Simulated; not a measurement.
## Bi_Al in AlN (P6_3mc), charge +1

Aim: the structure, spin and electronic states of Bi_Al in AlN (P6_3mc) with charge +1. The model is a cell of 72 host atoms with 1 Al taken out and 1 Bi put in.

Main program and level: unnamed code; plane-wave PAW DFT, r2SCAN; relaxation and single points of a defect supercell at fixed charge in a uniform background.

## Step 1: Starting point

The cell holds 72 atoms: 35 Al, 36 N and 1 Bi. Its edges and angles: a = 9.320 Å, b = 9.320 Å, c = 9.957 Å, α = 90.0°, β = 90.0°, γ = 120.0°. It derives from AlN (space group P6_3mc). Nearest the centre at fractional (0.444, 0.556, 0.500): Bi34 at 0.00 Å, N11 at 1.89 Å, N43 at 1.89 Å, N35 at 1.89 Å, N40 at 1.90 Å, Al9 at 3.07 Å, Al13 at 3.07 Å, Al41 at 3.07 Å. The cell carries charge +1.

Coordinates:

```xyz
72
Lattice="9.3201 0.0000 0.0000 -4.6600 8.0714 0.0000 0.0000 0.0000 9.9571" Properties=species:S:1:pos:R:3 pbc="T T T"
Al    1.5533    0.8968    2.4853
Al    0.0000    1.7937    4.9746
N     1.5533    0.8968    4.3851
N     0.0000    1.7937    1.8958
Al    1.5533    0.8968    7.4639
Al    0.0000    1.7937    9.9532
N     1.5533    0.8968    9.3637
N     0.0000    1.7937    6.8744
Al    0.0000    3.5873    2.4853
Al   -1.5533    4.4841    4.9746
N     0.0000    3.5873    4.3851
N    -1.5533    4.4841    1.8958
Al    0.0000    3.5873    7.4639
Al   -1.5533    4.4841    9.9532
N     0.0000    3.5873    9.3637
N    -1.5533    4.4841    6.8744
Al   -1.5533    6.2778    2.4853
Al   -3.1067    7.1746    4.9746
N    -1.5533    6.2778    4.3851
N    -3.1067    7.1746    1.8958
Al   -1.5533    6.2778    7.4639
Al   -3.1067    7.1746    9.9532
N    -1.5533    6.2778    9.3637
N    -3.1067    7.1746    6.8744
Al    4.6600    0.8968    2.4853
Al    3.1067    1.7937    4.9746
N     4.6600    0.8968    4.3851
N     3.1067    1.7937    1.8958
Al    4.6600    0.8968    7.4639
Al    3.1067    1.7937    9.9532
N     4.6600    0.8968    9.3637
N     3.1067    1.7937    6.8744
Al    3.1067    3.5873    2.4853
Bi    1.5533    4.4841    4.9746
N     3.1067    3.5873    4.3851
N     1.5533    4.4841    1.8958
Al    3.1067    3.5873    7.4639
Al    1.5533    4.4841    9.9532
N     3.1067    3.5873    9.3637
N     1.5533    4.4841    6.8744
Al    1.5533    6.2778    2.4853
Al    0.0000    7.1746    4.9746
N     1.5533    6.2778    4.3851
N     0.0000    7.1746    1.8958
Al    1.5533    6.2778    7.4639
Al    0.0000    7.1746    9.9532
N     1.5533    6.2778    9.3637
N     0.0000    7.1746    6.8744
Al    7.7667    0.8968    2.4853
Al    6.2134    1.7937    4.9746
N     7.7667    0.8968    4.3851
N     6.2134    1.7937    1.8958
Al    7.7667    0.8968    7.4639
Al    6.2134    1.7937    9.9532
N     7.7667    0.8968    9.3637
N     6.2134    1.7937    6.8744
Al    6.2134    3.5873    2.4853
Al    4.6600    4.4841    4.9746
N     6.2134    3.5873    4.3851
N     4.6600    4.4841    1.8958
Al    6.2134    3.5873    7.4639
Al    4.6600    4.4841    9.9532
N     6.2134    3.5873    9.3637
N     4.6600    4.4841    6.8744
Al    4.6600    6.2778    2.4853
Al    3.1067    7.1746    4.9746
N     4.6600    6.2778    4.3851
N     3.1067    7.1746    1.8958
Al    4.6600    6.2778    7.4639
Al    3.1067    7.1746    9.9532
N     4.6600    6.2778    9.3637
N     3.1067    7.1746    6.8744
```

Known beforehand: the electronic dielectric constant, (4.48, 4.48, 4.71), and the static one, (8.13, 8.13, 9.66), from a response run on this crystal (DFPT, PBEsol) at that run's own cell.

The cell's shortest repeat is 9.3 Å.

The run is spin-polarised, with the moment locked to 1 μB.

## Step 2: Relaxing the atoms, r2SCAN

Each atom starts 0.05 Å or so off its site in a random direction: a symmetric start keeps its symmetry, and would miss off-centre moves and Jahn–Teller distortions. Forces are taken at one point at (¼, ¼, ¼). The cell holds 1 electron fewer than the neutral one, with a uniform background that keeps it neutral on the whole. The electron count is odd, so at least one spin is unpaired; this run locks the moment at 1 μB.

Contents of qp1_M1.relax/input.yaml:

```yaml
crystal:
  lattice:
    - [3.10669606, 3.0e-08, 0.0]
    - [-1.55334806, 2.6904777, 0.0]
    - [0.0, 0.0, 4.97856035]
  atoms:
    - { symbol: Al, position: [0.66666667, 0.33333333, 0.49920451] }
    - { symbol: Al, position: [0.33333333, 0.66666667, 0.99920451] }
    - { symbol: "N", position: [0.66666667, 0.33333333, 0.88079549] }
    - { symbol: "N", position: [0.33333333, 0.66666667, 0.38079549] }
  supercell: [3, 3, 2]
  defects: [{ substitution: { at: 33, symbol: Bi } }]
total_charge: 1
basis:
  ecutwfc: 500
  xc_grid: 2
hamiltonian:
  xc: r2scan
kpoints:
  mp_grid: { grid: [1, 1, 1], shift: [0.25, 0.25, 0.25] }
magnetization:
  spin_polarized: true
  initial_magnetization: 1
  spin_locking: { lock_magnetization: hard }
scf:
  occupations: { method: fixed }
  max_iter: 100
output:
  forces: true
  charged_corrections: { epsilon: [4.48, 4.48, 4.71], static_epsilon: [8.13, 8.13, 9.66] }
relax:
  f_tol: 0.02
  max_steps: 80
  random_displacement: { amplitude: 0.05, seed: 2000 }
checkpoint:
  write: "../qp1_M1.relax.run"
  compress: false
  write_wavefunctions: true
  write_every: 100000
```

Command:

```
> dft run input.yaml --threads 4 --pin off --max-ram 7536MiB --backend cpu --events-out ev --progress --plain --runs-dir out
```

Numbers of over 12 decimals in the logs are rounded to 6 here.

Log:

```text
[... repeated set-up lines and file paths are left out, and long positions are rounded to six places ...]
Warning: This run holds its total moment fixed (magnetization.spin_locking.lock_magnetization: hard) and mixes its density by anderson or broyden (scf.mixing.algorithm, typed or taken by auto). [...]
Engine: dft, aarch64-unknown-linux-gnu
Pseudopotentials: kind: paw
Pseudopotential: Al, paw, valence charge 3, recommended cutoff 500 eV (meta_gga), Al.paw
Pseudopotential: N, paw, valence charge 5, recommended cutoff 500 eV (meta_gga), N.paw
Pseudopotential: Bi, paw, valence charge 15, recommended cutoff 500 eV (meta_gga), Bi.paw
Functional definition: r2SCAN
  parameter k0 = 0.174
  parameter k1 = 0.065
  parameter a1 = 4.9479
  exchange = r2scan_x(k0 = k0, k1 = k1, a1 = a1)
  correlation = r2scan_c
Crystal: 72 atoms, lattice volume = 749.039 Å³
Basis set: ecut = 500 eV, 18913 PW (Γ), exchange–correlation on 144×144×150 points (8 copies of the dense FFT grid, shifted against one another)
Bands: 222, of which v1, the nominal top of the filled ones, is band 150 counted from 1 (149 counted from 0)
Symmetry: 1 space group operations
k-points: 1
Non-local potential: Al, projectors of the file, l = 0: 2, l = 1: 2, l = 2: 1
Non-local potential: N, projectors of the file, l = 0: 2, l = 1: 2, l = 2: 1
Non-local potential: Bi, projectors of the file, l = 0: 2, l = 1: 2, l = 2: 2, l = 3: 2
PAW form: soft (Blöchl's): semilocal exchange-correlation on the pseudo side does not see the compensation charge
PAW frozen core: Al, regenerated for the run's functional (the file was generated under x = pbe(κ = 0.804, μ = 0.219515), c = pbe(β = 0.066725))
PAW frozen core: N, regenerated for the run's functional (the file was generated under x = pbe(κ = 0.804, μ = 0.219515), c = pbe(β = 0.066725))
PAW frozen core: Bi, regenerated for the run's functional (the file was generated under x = pbe(κ = 0.804, μ = 0.219515), c = pbe(β = 0.066725))
PAW one-centre angular grid: Al, 302 points (default); XC on 160 Gauss nodes
PAW one-centre angular grid: N, 302 points (default); XC on 160 Gauss nodes
PAW one-centre angular grid: Bi, 590 points (default); XC on 160 Gauss nodes
Initial density: superposition of atomic densities (chi_scale 0.1, normalization cell, long waves kept (reshape's long-wave potential 0.04 eV rms))
Starting moments: Σ|m| = 1 μB on 72 of 72 sites
Initial wavefunctions: pseudopotential atomic-orbital guess
Functional: x = r2scan, c = r2scan; τ floored in thin density (d = 2e-4 eV/Å³)
SCF iter   1: F=—  HF=-45333.357674 eV  |F-HF|=—  |Δ(HF+E_count)|=         —  Δρ=7.01e-2 (↑7.01e-2 ↓6.99e-2)  dr2=1.81e2  dr2_τ=5.40e0  dr2_m=9.82e-2  M=1.000 μB ∫|m|=1.008 μB  β_m=1.20  ethr=3.10e-3  ⟨swp⟩=5.0  Hψ=1512  notcnv=0  defer=134
preconditioner: auto → Resta (q_TF=auto, 2.341 Å⁻¹)  ε∞=3.3  [insulator: Δε(μ)=1.307 eV  Ē_g=15.329 eV  n_scr=162 (ndim 8)  ℏωp=23.1 eV  f_vac=0.000  ε∞_Penn≈3.3]
spin=Collinear: Resta preconditioning applied to the charge; magnetization (m = ρ↑ − ρ↓) channel mixes plain (no charge-response kernel on spin).
SCF iter   2: F=—  HF=-45296.859797 eV  |F-HF|=—  |Δ(HF+E_count)|=    3.65e1  Δρ=3.59e-2 (↑3.59e-2 ↓3.56e-2)  dr2=4.82e1  dr2_τ=4.55e-1  dr2_m=3.31e-3  M=1.000 μB ∫|m|=1.117 μB  β_m=1.20  ethr=3.10e-3  ⟨swp⟩=3.0  Hψ=764  notcnv=0  defer=139  κ⁻¹=1.0e0(r=1)
SCF iter   3: F=—  HF=-45291.623143 eV  |F-HF|=—  |Δ(HF+E_count)|=    5.24e0  Δρ=1.77e-2 (↑1.77e-2 ↓1.77e-2)  dr2=5.95e0  dr2_τ=6.39e-2  dr2_m=1.24e-3  M=1.000 μB ∫|m|=1.164 μB  β_m=1.20  ethr=3.10e-3  ⟨swp⟩=3.0  Hψ=767  notcnv=0  defer=139  κ⁻¹=6.3e-2(r=2)
SCF iter   4: F=—  HF=-45292.287060 eV  |F-HF|=—  |Δ(HF+E_count)|=   6.64e-1  Δρ=1.19e-2 (↑1.19e-2 ↓1.19e-2)  dr2=2.16e0  dr2_τ=3.25e-2  dr2_m=2.11e-4  M=1.000 μB ∫|m|=1.148 μB  β_m=1.20  ethr=1.99e-3  ⟨swp⟩=2.0  Hψ=464  notcnv=0  defer=141  κ⁻¹=5.5e-3(r=3)
SCF iter   5: F=—  HF=-45292.478968 eV  |F-HF|=—  |Δ(HF+E_count)|=   1.92e-1  Δρ=1.48e-3 (↑1.31e-3 ↓1.48e-3)  dr2=3.07e-2  dr2_τ=9.65e-4  dr2_m=6.32e-4  M=1.000 μB ∫|m|=1.131 μB  β_m=1.20  ethr=7.21e-4  ⟨swp⟩=2.0  Hψ=316  notcnv=0  defer=141  κ⁻¹=6.6e-5(r=4)
SCF iter   6: F=—  HF=-45292.481538 eV  |F-HF|=—  |Δ(HF+E_count)|=   2.57e-3  Δρ=8.77e-4 (↑8.77e-4 ↓8.30e-4)  dr2=1.11e-2  dr2_τ=1.85e-4  dr2_m=1.14e-4  M=1.000 μB ∫|m|=1.141 μB  β_m=1.20  ethr=1.03e-5  ⟨swp⟩=3.0  Hψ=612  notcnv=0  defer=141  κ⁻¹=5.2e-5(r=5)
SCF iter   7: F=—  HF=-45292.482924 eV  |F-HF|=—  |Δ(HF+E_count)|=   1.39e-3  Δρ=3.32e-4 (↑3.00e-4 ↓3.32e-4)  dr2=1.75e-3  dr2_τ=2.80e-5  dr2_m=5.10e-5  M=1.000 μB ∫|m|=1.145 μB  β_m=1.20  ethr=3.72e-6  ⟨swp⟩=3.0  Hψ=608  notcnv=0  defer=141  κ⁻¹=7.9e-6(r=6)
SCF iter   8: F=—  HF=-45292.482747 eV  |F-HF|=—  |Δ(HF+E_count)|=   1.77e-4  Δρ=9.91e-5 (↑9.26e-5 ↓9.91e-5)  dr2=2.71e-4  dr2_τ=3.41e-6  dr2_m=1.15e-6  M=1.000 μB ∫|m|=1.140 μB  β_m=1.20  ethr=5.86e-7  ⟨swp⟩=2.0  Hψ=737  notcnv=0  defer=141  κ⁻¹=1.9e-6(r=7)
SCF iter   9: F=—  HF=-45292.482752 eV  |F-HF|=—  |Δ(HF+E_count)|=   5.76e-6  Δρ=4.81e-5 (↑4.81e-5 ↓4.67e-5)  dr2=6.32e-5  dr2_τ=1.05e-6  dr2_m=4.93e-7  M=1.000 μB ∫|m|=1.139 μB  β_m=1.20  ethr=9.06e-8  ⟨swp⟩=2.5  Hψ=609  notcnv=0  defer=141  κ⁻¹=2.8e-7(r=8)
SCF iter  10: F=—  HF=-45292.482734 eV  |F-HF|=—  |Δ(HF+E_count)|=   1.82e-5  Δρ=2.10e-5 (↑2.10e-5 ↓2.07e-5)  dr2=8.04e-6  dr2_τ=1.97e-7  dr2_m=2.00e-7  M=1.000 μB ∫|m|=1.140 μB  β_m=1.20  ethr=3.34e-9  ⟨swp⟩=2.5  Hψ=1327  notcnv=0  κ⁻¹=2.5e-7(r=8)
SCF iter  11: F=-45292.482733 eV  HF=-45292.482733 eV  |F-HF|=7.23e-8  |Δ(HF+E_count)|=   1.54e-6  Δρ=9.74e-6 (↑9.29e-6 ↓9.74e-6)  dr2=1.35e-6  dr2_τ=4.03e-8  dr2_m=2.35e-8  M=1.000 μB ∫|m|=1.139 μB  ethr=2.69e-9  ⟨swp⟩=3.5  Hψ=1039  notcnv=0
SCF 1 converged in 11 iterations: F = -45292.482733 eV  dr2 = 1.35e-6
  greatest PAW one-centre occupation: 0.990 electrons in one spin orbital (limit 2), on the Bi atom at site 33 (counted from 0), in its partial waves of l = 2
relax step   1: F+E_penalty+E_count = -45292.48273252 eV  Δ(F+E_penalty+E_count) = +0.000e0 eV  max|allowed force component| = 8.579e0 eV/Å  Δτ_max = 0.0000 Å  (11 SCF iters, dr2 threshold 1.00e-5 eV, accepted)
[... the SCF cycles and remarks between the steps are left out from here to the last step ...]
relax step   2: F+E_penalty+E_count = -45297.74288520 eV  Δ(F+E_penalty+E_count) = -5.260e0 eV  max|allowed force component| = 2.075e0 eV/Å  Δτ_max = 0.1915 Å  (8 SCF iters, dr2 threshold 1.00e-4 eV, accepted)
[...]
SCF iter   2: F=—  HF=-45298.866441 eV  |F-HF|=—  |Δ(HF+E_count)|=   7.14e-5  Δρ=1.10e-4 (↑1.10e-4 ↓1.09e-4)  dr2=4.20e-4  dr2_τ=1.01e-6  dr2_m=1.96e-7  M=1.000 μB ∫|m|=1.254 μB  β_m=1.20  ethr=2.51e-7  ⟨swp⟩=2.5  Hψ=751  notcnv=0  defer=138  κ⁻¹=1.0e0(r=1)
SCF iter   3: F=—  HF=-45298.866335 eV  |F-HF|=—  |Δ(HF+E_count)|=   1.06e-4  Δρ=5.25e-5 (↑5.21e-5 ↓5.25e-5)  dr2=8.88e-5  dr2_τ=4.81e-7  dr2_m=2.01e-7  M=1.000 μB ∫|m|=1.254 μB  β_m=1.20  ethr=1.41e-7  ⟨swp⟩=2.5  Hψ=573  notcnv=0  defer=133  κ⁻¹=1.4e-1(r=2)
SCF iter   4: F=—  HF=-45298.865717 eV  |F-HF|=—  |Δ(HF+E_count)|=   6.18e-4  Δρ=2.14e-5 (↑2.05e-5 ↓2.14e-5)  dr2=6.07e-6  dr2_τ=7.15e-8  dr2_m=6.50e-8  M=1.000 μB ∫|m|=1.254 μB  β_m=1.20  ethr=2.97e-8  ⟨swp⟩=2.0  Hψ=569  notcnv=0  defer=133  κ⁻¹=2.3e-3(r=3)
SCF iter   5: F=—  HF=-45298.865718 eV  |F-HF|=—  |Δ(HF+E_count)|=   1.20e-6  Δρ=1.18e-5 (↑1.18e-5 ↓1.17e-5)  dr2=1.90e-6  dr2_τ=2.19e-8  dr2_m=2.33e-8  M=1.000 μB ∫|m|=1.254 μB  β_m=1.20  ethr=2.03e-9  ⟨swp⟩=2.0  Hψ=313  notcnv=0  defer=133  κ⁻¹=1.1e-3(r=4)
SCF iter   6: F=—  HF=-45298.865719 eV  |F-HF|=—  |Δ(HF+E_count)|=   5.02e-7  Δρ=3.08e-6 (↑3.00e-6 ↓3.08e-6)  dr2=1.44e-7  dr2_τ=3.29e-9  dr2_m=4.51e-9  M=1.000 μB ∫|m|=1.254 μB  β_m=1.20  ethr=6.35e-10  ⟨swp⟩=3.0  Hψ=606  notcnv=0  defer=133  κ⁻¹=2.1e-4(r=5)
SCF iter   7: F=-45298.865719 eV  HF=-45298.865719 eV  |F-HF|=2.43e-8  |Δ(HF+E_count)|=   8.73e-8  Δρ=1.15e-6 (↑1.14e-6 ↓1.15e-6)  dr2=1.68e-8  dr2_τ=3.97e-10  dr2_m=1.65e-10  M=1.000 μB ∫|m|=1.254 μB  ethr=3.34e-11  ⟨swp⟩=4.0  Hψ=1160  notcnv=0
SCF 7 converged in 7 iterations: F = -45298.865719 eV  dr2 = 1.68e-8
relax step   7: F+E_penalty+E_count = -45298.86571864 eV  Δ(F+E_penalty+E_count) = -7.367e-4 eV  max|allowed force component| = 4.274e-3 eV/Å  Δτ_max = 0.0039 Å  (7 SCF iters, accepted)
NSCF: frozen V_eff on 1 k-points
the band table was solved once a step of the walk had ended and its energy, with any forces and stress, was formed, with the checks that follow a solve (2469 applications of the Hamiltonian). They found nothing against the state; [...]
iter 1 solved again at ethr=5.64e-12 eV; its pass at ethr=3.10e-3 eV (dr2=1.69e-8 eV) is discarded
SCF iter   1: F=—  HF=-45298.865719 eV  |F-HF|=—  |Δ(HF+E_count)|=         —  Δρ=1.15e-6 (↑1.14e-6 ↓1.15e-6)  dr2=1.68e-8  dr2_τ=3.97e-10  dr2_m=1.65e-10  M=1.000 μB ∫|m|=1.254 μB  β_m=1.20  ethr=5.64e-12  ⟨swp⟩=1.5  Hψ=1239  notcnv=0
SCF iter   2: F=-45298.865719 eV  HF=-45298.865719 eV  |F-HF|=1.45e-8  |Δ(HF+E_count)|=   1.26e-8  Δρ=8.48e-7 (↑8.44e-7 ↓8.48e-7)  dr2=9.20e-9  dr2_τ=1.98e-10  dr2_m=7.56e-12  M=1.000 μB ∫|m|=1.254 μB  ethr=5.63e-12  ⟨swp⟩=2.5  Hψ=752  notcnv=0
SCF 8 converged in 2 iterations: F = -45298.865719 eV  dr2 = 9.20e-9
NSCF: frozen V_eff on 1 k-points
the band table was solved once a step of the walk had ended and its energy, with any forces and stress, was formed, with the checks that follow a solve (1599 applications of the Hamiltonian). They found nothing against the state; [...]
SCF converged after 2 iterations
Stability not checked: this state was not tested for a lower state beside it, because the mixer in use, unlike msr1, does not test its closes by its own steps (another_mixer; see scf.mixing.algorithm and scf.lower_state_search)
Magnetization: 1.0000 μB (150.0000 up, 149.0000 down)
Absolute magnetization: 1.2521 μB (∫|ρ↑−ρ↓|, with the PAW one-centre terms)
Spin contamination: 0.0082 ħ² per cell (⟨S²⟩ above its minimum at these occupations)
Per-site moments (μB) at R_I (Å): [(6.533791129737441e-5, 0.774452), (-0.000562796, 0.763449), (-0.00100191, 0.775914), [... 69 left out ...]
Free energy (F): -45298.865719 eV
Harris-Foulkes:  -45298.865719 eV  (|F-HF|=1.45e-8)
Internal energy: -45298.865719 eV  (E = F + TS)
E sigma→0 (E₀):  -45298.865719 eV
Fermi energy:    9.195756 (↑ 9.195756, ↓ 7.071532) eV
--- Per-component energies (eV) ---
  E_band       = 357.430213
  E_kinetic    = 6059.681274
  E_local      = -9837.211108  (includes V_loc(G=0)·N_el)
  E_nonlocal   = 2514.718244
  E_hartree    = 3466.379555
  E_xc         = -3659.117563
  E_vxc        = -4409.318219  (∫ρ·V_xc dr)
  E_paw        = -31906.720971  (= ΣΔE_a)
  E_vpaw       = -1142.230384  (= ΣTr[D̂ρ^β])
  E_aug_tail   = 0.000375  (compensation charges beyond the density's cutoff)
  E_vtau       = 239.030888  (kinetic-family band-sum trace: ∫τ·v_τ [+ j·A + Jᵃ·Aᵃ] dr)
  E_ewald      = -11934.302966
  E_core_change = -2.292560  (= ΣΔE_core)
  E_smearing   = -0.000000  (= −TS)
  E_closure    = 0.000000  (closes the sum)
  E_deformation_potential = 17.595405  (in the stress; not in F)
  Σ components = -45298.865719   (vs F -45298.865719, Δ=0.00e0)
--- Forces (eV/Å), atoms counted from 1 ---
  atom   1  Al     0.00079071    -0.00039790     0.00071041
  atom   2  Al     0.00044775    -0.00120135     0.00043457
  [... 6 atoms left out ...]
  atom   9  Al    -0.00042255    -0.00037476     0.00278148
  [... 1 atom left out ...]
  atom  11  N     -0.00407928    -0.00127269    -0.00313462
  [... 1 atom left out ...]
  atom  13  Al    -0.00181435    -0.00254284     0.00392506
  [... 19 atoms left out ...]
  atom  33  Al     0.00102479    -0.00007989     0.00126639
  atom  34  Bi     0.00369778     0.00222847    -0.00363498
  atom  35  N     -0.00039520     0.00371352     0.00279122
  [... 4 atoms left out ...]
  atom  40  N      0.00130240     0.00158864     0.00149406
  atom  41  Al     0.00020083     0.00134063     0.00098635
  [... 1 atom left out ...]
  atom  43  N      0.00231937    -0.00278657     0.00394128
  [... 1 atom left out ...]
  atom  45  Al     0.00065125     0.00049240     0.00071671
  [... 27 atoms left out ...]
  max |Σ_I F_I| component: 4.55e-2 eV/Å
--- Charged-cell corrections in eV (Makov–Payne, q = +1.000 e, ε = [8.130, 8.130, 9.660]) ---
  F (periodic)     = -45298.865719  (uncorrected; the corrections below are reported, never added to it)
  E_corr1          = +0.263119  (monopole, q²α_M/2ε̄L, of the cell on which ε is isotropic)
  F Makov-Payne    = -45298.602600  (F + E_corr1; no measured alignment; for a localised charge, not one spread in a band: unchecked)
  no potential alignment in this run, which stands beside a crystal: run the host's input off dft write-host-input, and read the two finished runs by dft place-levels (neither reads a slab, a wire or a sheet, whose cell leaves a vacuum)
--- Band table (eV) ---
  k-point 0 ↑: bands = ["-15.3863", "-15.3809", "-15.3446", "-15.2306", [... 214 left out ...] "18.2559", "18.3467", "18.4073", "18.4972"]
  k-point 0 ↓: bands = ["-15.2960", "-15.2892", "-15.2642", "-15.1290", [... 214 left out ...] "18.2696", "18.3577", "18.4358", "18.5479"]
--- Relaxed structure (7 steps of the walk, 7 accepted, 0 SCFs on fresh bases) ---
  F+E_penalty+E_count = -45298.86571864 eV   max|allowed force component| = 4.274e-3 eV/Å
  atoms:
    - { symbol: Al, position: [0.221726, 0.110232, 0.249107] }
    - { symbol: Al, position: [0.104726, 0.215138, 0.500432] }
    [... 6 atoms left out ...]
    - { symbol: Al, position: [0.215893, 0.441086, 0.239659] }
    [... 1 atom left out ...]
    - { symbol: N, position: [0.191489, 0.428704, 0.429074] }
    [... 1 atom left out ...]
    - { symbol: Al, position: [0.214995, 0.440649, 0.760095] }
    [... 19 atoms left out ...]
    - { symbol: Al, position: [0.558217, 0.441458, 0.239970] }
    - { symbol: Bi, position: [0.443573, 0.556226, 0.501464] }
    - { symbol: N, position: [0.569149, 0.430503, 0.429519] }
    [... 4 atoms left out ...]
    - { symbol: N, position: [0.444387, 0.555207, 0.723586] }
    - { symbol: Al, position: [0.558627, 0.783842, 0.239614] }
    [... 1 atom left out ...]
    - { symbol: N, position: [0.571027, 0.808349, 0.428966] }
    [... 1 atom left out ...]
    - { symbol: Al, position: [0.558997, 0.784655, 0.760119] }
    [... 27 atoms left out ...]
```

It took 3.7 min on 4 threads of Arm Neoverse V1, shared host; peak memory 2.8 GiB.

Relaxation path:

| step | energy less that of the first step (eV) | largest force component (eV/Å) |
| --- | --- | --- |
| 1 | 0.0000 | 8.5786 |
| 2 | -5.2602 | 2.0753 |
| 3 | -6.3657 | 0.2052 |
| 4 | -6.3786 | 0.1162 |
| 5 | -6.3813 | 0.0584 |
| 6 | -6.3822 | 0.0272 |
| 7 | -6.3830 | 0.0043 |

The atoms that moved most (Å, from the sites as typed, ahead of the random displacement, the mean shift of all atoms taken out):

| atom | dx | dy | dz | length |
| --- | --- | --- | --- | --- |
| N40 | 0.002 | -0.002 | 0.329 | 0.329 |
| N43 | 0.003 | 0.248 | -0.116 | 0.274 |
| N11 | -0.212 | -0.126 | -0.115 | 0.272 |
| N35 | 0.193 | -0.111 | -0.110 | 0.248 |
| Al45 | 0.001 | 0.057 | 0.103 | 0.117 |
| Al13 | -0.049 | -0.030 | 0.103 | 0.117 |
| Al37 | 0.049 | -0.028 | 0.102 | 0.116 |
| Al41 | 0.002 | 0.050 | -0.101 | 0.113 |

The largest force component ends at 0.0043 eV/Å, within the tolerance of 0.02 eV/Å. The energy fell by 6.38 eV, counted from the randomly displaced start.

Neighbours of Bi34 at the end:

| atom | distance (Å) |
| --- | --- |
| N35 | 2.151 |
| N11 | 2.159 |
| N43 | 2.159 |
| N40 | 2.212 |
| N36 | 3.061 |
| Al42 | 3.158 |
| Al10 | 3.158 |
| Al45 | 3.167 |
| Al66 | 3.168 |
| Al13 | 3.168 |
| Al2 | 3.169 |
| Al58 | 3.173 |
| Al26 | 3.173 |
| Al37 | 3.177 |
| Al9 | 3.189 |
| Al41 | 3.190 |

[end of part 1 of 3]

[Logs are printed without paths, hosts, clocks, repeated set-up lines and the standing remarks that a program may print on its own settings, such as how far it seeks lower states.]

[Hosts, paths, dates, database ids (printed as entryN), source tags and the programs' standing remarks are cut or masked in the printed files.]

[A defect's name tells the site on which it was built; relaxed atoms can leave that site.]

[For some hosts the program warned that the k-mesh of the response run may be too coarse for force constants and the static dielectric constant; such warnings are not shown here.]
